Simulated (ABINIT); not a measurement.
## Quasiparticle gap of Be2C (Fm-3m) in ABINIT

Aim: the G0W0 gap of Be2C (Fm-3m) on PBE, step by step.

Method: PBE and many-body steps on it, plane waves, in ABINIT 10.8.3.

The database entry behind the starting cell differs from later determinations by our own check (0.1 to 0.3 % short, probably kX units), so it need not match the best structure at ambient conditions.

**1. Set-up**

Symmetry: Fm-3m, No. 225, cubic system. The conventional cell has a = 4.330 Å, b = 4.330 Å, c = 4.330 Å, α = 90.00°, β = 90.00°, γ = 90.00°. Nearest to Be lie 4 C at 1.87 Å. Nearest to C lie 8 Be at 1.87 Å. Farther neighbours are not listed.

The cell and positions come from the Crystallography Open Database and are kept as given unless a step says otherwise.

**2. Ground state**

This step: ABINIT 10.8.3; DFT, PBE, plane waves, norm-conserving pseudopotentials.

The ground-state density comes first.

run.abi reads:

```
acell 3*1.0 Angstrom
rprim 
  -0.000000000000 2.165000000000 2.165000000000
  2.165000000000 -0.000000000000 2.165000000000
  2.165000000000 2.165000000000 -0.000000000000
ntypat 2
znucl 4 6
natom 3
typat 1 1 2
xred 
  0.250000000000 0.250000000000 0.250000000000
  0.750000000000 0.750000000000 0.750000000000
  0.000000000000 0.000000000000 0.000000000000
pp_dirpath "pseudos"
pseudos "Be.upf, C.upf"
ecut 38
ngkpt 8 8 8
nshiftk 1
shiftk 0 0 0
kptopt 1
chksymbreak 0
nband 11
occopt 1
tolvrs 1e-10
nstep 60
prtwf 0
optforces 0
optstress 0
indata_prefix "in"
outdata_prefix "out"
tmpdata_prefix "tmp"
```

On the command line:

```
> OMP_NUM_THREADS=1 mpirun -n 4 abinit run.abi > log
```

Numbers of over 12 decimals in the logs are rounded to 6 here.

The log of the run:

```text
.Version 10.8.3 of ABINIT. v10.8.2 released Aug 2026.

 Symmetries : space group Fm -3 m (#225); Bravais cF (face-center cubic)
================================================================================
 Values of the parameters that define the memory need of the present run
     intxc =       0    ionmov =       0      iscf =       7    lmnmax =       4
     lnmax =       4     mgfft =      36  mpssoang =       2    mqgrid =    3001
     natom =       3  nloc_mem =       1    nspden =       1   nspinor =       1
    nsppol =       1      nsym =      48    n1xccc =    2501    ntypat =       2
    occopt =       1   xclevel =       2
-    mband =          11        mffmem =           1         mkmem =           8
       mpw =        1543          nfft =       46656          nkpt =          29
================================================================================
  Rough estimation (10% accuracy) of disk space for files :
================================================================================

--------------------------------------------------------------------------------
------------- Echo of variables that govern the present computation ------------
--------------------------------------------------------------------------------
 -outvars: echo values of preprocessed input variables --------
            acell      1.8897261259E+00  1.8897261259E+00  1.8897261259E+00 Bohr

      chksymbreak           0
             ecut      3.80000000E+01 Hartree
-          fftalg         312

              ixc     -101130
              kpt      0.00000000E+00  0.00000000E+00  0.00000000E+00
                       1.25000000E-01  0.00000000E+00  0.00000000E+00
                       2.50000000E-01  0.00000000E+00  0.00000000E+00
                       3.75000000E-01  0.00000000E+00  0.00000000E+00
                       5.00000000E-01  0.00000000E+00  0.00000000E+00
                       1.25000000E-01  1.25000000E-01  0.00000000E+00
                       2.50000000E-01  1.25000000E-01  0.00000000E+00
                       3.75000000E-01  1.25000000E-01  0.00000000E+00
                       5.00000000E-01  1.25000000E-01  0.00000000E+00
   [... 18 further rows ...]
                      -3.75000000E-01  5.00000000E-01  1.25000000E-01
                      -2.50000000E-01  5.00000000E-01  2.50000000E-01
         kptrlatt        8    0    0      0    8    0      0    0    8
          kptrlen      4.62872898E+01
P           mkmem           8
            natom           3
            nband          11
            ngfft          36      36      36
             nkpt          29
            nstep          60
             nsym          48
           ntypat           2
              occ      2.000000  2.000000  2.000000  2.000000  2.000000  2.000000
                       0.000000  0.000000  0.000000  0.000000  0.000000
        optforces           0
        optstress           0
            prtwf           0
            rprim     -0.0000000000E+00  2.1650000000E+00  2.1650000000E+00
[...]
spgroup         225

           tolvrs      1.00000000E-10

             xred      2.5000000000E-01  2.5000000000E-01  2.5000000000E-01
[...]
znucl        4.00000    6.00000

================================================================================

 chkinp: Checking input parameters for consistency.

================================================================================
== DATASET  1 ==================================================================
-   mpi_nproc: 4, omp_nthreads: 1 (-1 if OMP is not activated)

--- !DatasetInfo
iteration_state: {dtset: 1, }
dimensions: {natom: 3, nkpt: 29, mband: 11, nsppol: 1, nspinor: 1, nspden: 1, mpw: 1543, }
cutoff_energies: {ecut:  38.0, pawecutdg:  -1.0, }
electrons: {nelect:   1.20000000E+01, charge:   0.00000000E+00, occopt:   1.00000000E+00, tsmear:   1.00000000E-02, }

 Real(R)+Recip(G) space primitive vectors, cartesian coordinates (Bohr,Bohr^-1):
 R(1)=  0.0000000  4.0912571  4.0912571  G(1)= -0.1222118  0.1222118  0.1222118
 R(2)=  4.0912571  0.0000000  4.0912571  G(2)=  0.1222118 -0.1222118  0.1222118
 R(3)=  4.0912571  4.0912571  0.0000000  G(3)=  0.1222118  0.1222118 -0.1222118
 Unit cell volume ucvol=  1.3696207E+02 bohr^3
 Angles (23,13,12)=  6.00000000E+01  6.00000000E+01  6.00000000E+01 degrees

 getcut: wavevector=  0.0000  0.0000  0.0000  ngfft=  36  36  36
         ecut(hartree)=     38.000   => boxcut(ratio)=   2.24220

 getcut : COMMENT -
  Note that boxcut > 2.2 ; recall that boxcut=Gcut(box)/Gcut(sphere) = 2
  is sufficient for exact treatment of convolution.
  Such a large boxcut is a waste : you could raise ecut
  e.g. ecut=   47.760760 Hartrees makes boxcut=2

--- Pseudopotential description ------------------------------------------------
- Be Generated using ONCVPSP code by D. R. Hamann
-  4.00000   4.00000  171031                  znucl, zion, pspdat
12 -101130 1 -1 1358                          pspcod,pspxc,lmax,lloc,mmax
     nproj     2     2
  pspatm : epsatm=    3.09777737
         --- l  ekb(1:nproj) -->
[...]
pspatm: atomic psp has been read  and splines computed

- C Generated using ONCVPSP code by D. R. Hamann
-  6.00000   4.00000  171031                  znucl, zion, pspdat
12 -101130 1 -1 1248                          pspcod,pspxc,lmax,lloc,mmax
     nproj     2     2
  pspatm : epsatm=    4.31346680
         --- l  ekb(1:nproj) -->
[...]
pspatm: atomic psp has been read  and splines computed

   1.26108258E+02                                ecore*ucvol(ha*bohr**3)
--------------------------------------------------------------------------------

_setup2: Arith. and geom. avg. npw (full set) are    1532.420    1532.402

================================================================================

--- !BeginCycle
iteration_state: {dtset: 1, }
solver: {iscf: 7, nstep: 60, nline: 4, wfoptalg: 0, }
tolerances: {tolvrs: 1.00E-10, }

     iter   Etot(hartree)      deltaE(h)  residm     vres2
 ETOT  1  -33.876327774370    -3.388E+01 1.415E-01 2.865E+02
 ETOT  2  -33.937921839514    -6.159E-02 3.205E-03 1.188E+02
 ETOT  3  -33.958810417931    -2.089E-02 2.752E-02 2.634E-01
 ETOT  4  -33.958859486374    -4.907E-05 1.546E-03 5.140E-03
 ETOT  5  -33.958859744607    -2.582E-07 5.796E-04 1.305E-04
 ETOT  6  -33.958859755114    -1.051E-08 1.151E-03 9.206E-07
 ETOT  7  -33.958859755225    -1.108E-10 1.842E-04 3.145E-08
 ETOT  8  -33.958859755230    -4.960E-12 4.699E-04 2.212E-10
 ETOT  9  -33.958859755229     4.263E-13 5.593E-05 4.791E-13

 At SCF step    9       vres2   =  4.79E-13 < tolvrs=  1.00E-10 =>converged.

--- !ResultsGS
iteration_state: {dtset: 1, }
comment   : Summary of ground state results
lattice_vectors:
- [ -0.0000000,   4.0912571,   4.0912571, ]
- [  4.0912571,  -0.0000000,   4.0912571, ]
- [  4.0912571,   4.0912571,  -0.0000000, ]
lattice_lengths: [   5.78591,    5.78591,    5.78591, ]
lattice_angles: [ 60.000,  60.000,  60.000, ] # degrees, (23, 13, 12)
lattice_volume:   1.3696207E+02
convergence: {deltae:  4.263E-13, res2:  4.791E-13, residm:  5.593E-05, diffor:  0.000E+00, }
etotal    :  -3.39588598E+01
entropy   :   0.00000000E+00
fermie    :   2.94541807E-01
cartesian_stress_tensor: null
pressure_GPa: null
xred      :
- [  2.5000E-01,   2.5000E-01,   2.5000E-01, Be]
- [  7.5000E-01,   7.5000E-01,   7.5000E-01, Be]
- [  0.0000E+00,   0.0000E+00,   0.0000E+00,  C]
cartesian_forces: null
force_length_stats: {min: null, max: null, mean: null, }

 Integrated electronic density in atomic spheres:
 ------------------------------------------------
 Atom  Sphere_radius  Integrated_density
[...]
3        2.00000          4.16436411
================================================================================

 ----iterations are completed or convergence reached----

 Mean square residual over all n,k,spin=   21.774E-08; max=  55.930E-06
 reduced coordinates (array xred) for    3 atoms
       0.250000000000      0.250000000000      0.250000000000
       0.750000000000      0.750000000000      0.750000000000
       0.000000000000      0.000000000000      0.000000000000
 rms dE/dt=  0.0000E+00; max dE/dt=  0.0000E+00; dE/dt below (all hartree)
    1       0.000000000000      0.000000000000      0.000000000000
    2       0.000000000000      0.000000000000      0.000000000000
    3       0.000000000000      0.000000000000      0.000000000000

 cartesian coordinates (angstrom) at end:
    1      1.082500     1.082500     1.082500
    2      3.247500     3.247500     3.247500
    3      0.000000     0.000000     0.000000
 length scales=  1.889726125908  1.889726125908  1.889726125908 bohr
              =  1.000000000000  1.000000000000  1.000000000000 angstroms
 prteigrs : about to open file out_EIG
 Fermi (or HOMO) energy (hartree) =   0.29454   Average Vxc (hartree)=  -0.43701
 Eigenvalues (hartree) for nkpt=  29  k points:
 kpt#   1, nband= 11, wtk=  0.00195, kpt=  0.0000  0.0000  0.0000 (reduced coord)
  -3.36647   -3.36509   -0.25755    0.29454    0.29454    0.29454    0.44785    0.44785
   0.44785    0.54267    0.77960
 prteigrs : prtvol=0 or 1, do not print more k-points.

--- !EnergyTerms
iteration_state     : {dtset: 1, }
comment             : Components of total free energy in Hartree
kinetic             :  2.17259449550185E+01
hartree             :  4.81700641308822E+00
xc                  : -7.11266703448483E+00
Ewald energy        : -1.87148307518266E+01
psp_core            :  9.20753181585837E-01
local_psp           : -1.75604525481345E+01
non_local_psp       : -1.80346139704760E+01
total_energy        : -3.39588597552294E+01
total_energy_eV     : -9.24067649272648E+02
band_energy         : -1.29967872574003E+01

== END DATASET(S) ==============================================================
================================================================================

 -outvars: echo values of variables after computation  --------
           etotal     -3.3958859755E+01
            nband          11
             nkpt          29
          spgroup         225
 [... the other variables as echoed above ...]

 Calculation completed.
```

The job ended after 6.9 s (4 MPI ranks of Intel Xeon Platinum 8488C (Sapphire Rapids), shared host; peak memory 0.31 GiB).

This step gave:

| Item | Value |
| --- | --- |
| total energy | -924.0676 eV |
| gap | 1.174 eV |
| k of the valence top | 0, 0, 0 |
| k of the conduction bottom | 0.5, 0.5, 0 |
| least direct gap | 4.172 eV |

The gap is indirect, with the least direct gap 3.00 eV higher.

(Part 1 of 3 ends here.)

[Paths, hosts, dates, memory and timing lines, banners, echoed tables and standing remarks are left out of the program output.]

[Logs are printed without paths, hosts, clocks, repeated set-up lines and the standing remarks that a program may print on its own settings, such as how far it seeks lower states.]

[Runs of the session that timed out or met a known fault of the program may be left out.]

[Hosts, paths, dates, database ids (printed as entryN), source tags and the programs' standing remarks are cut or masked in the printed files.]

[G0W0 gaps are taken among the corrected bands and points alone; a level outside them can change the order at an edge.]

[Where the unnamed code stands beside ABINIT at settings called matched, ABINIT's density can come from a denser mesh and the files from another edition; pairs whose starting gaps differed by over 0.03 eV were left out, so agreement reads better than it is.]
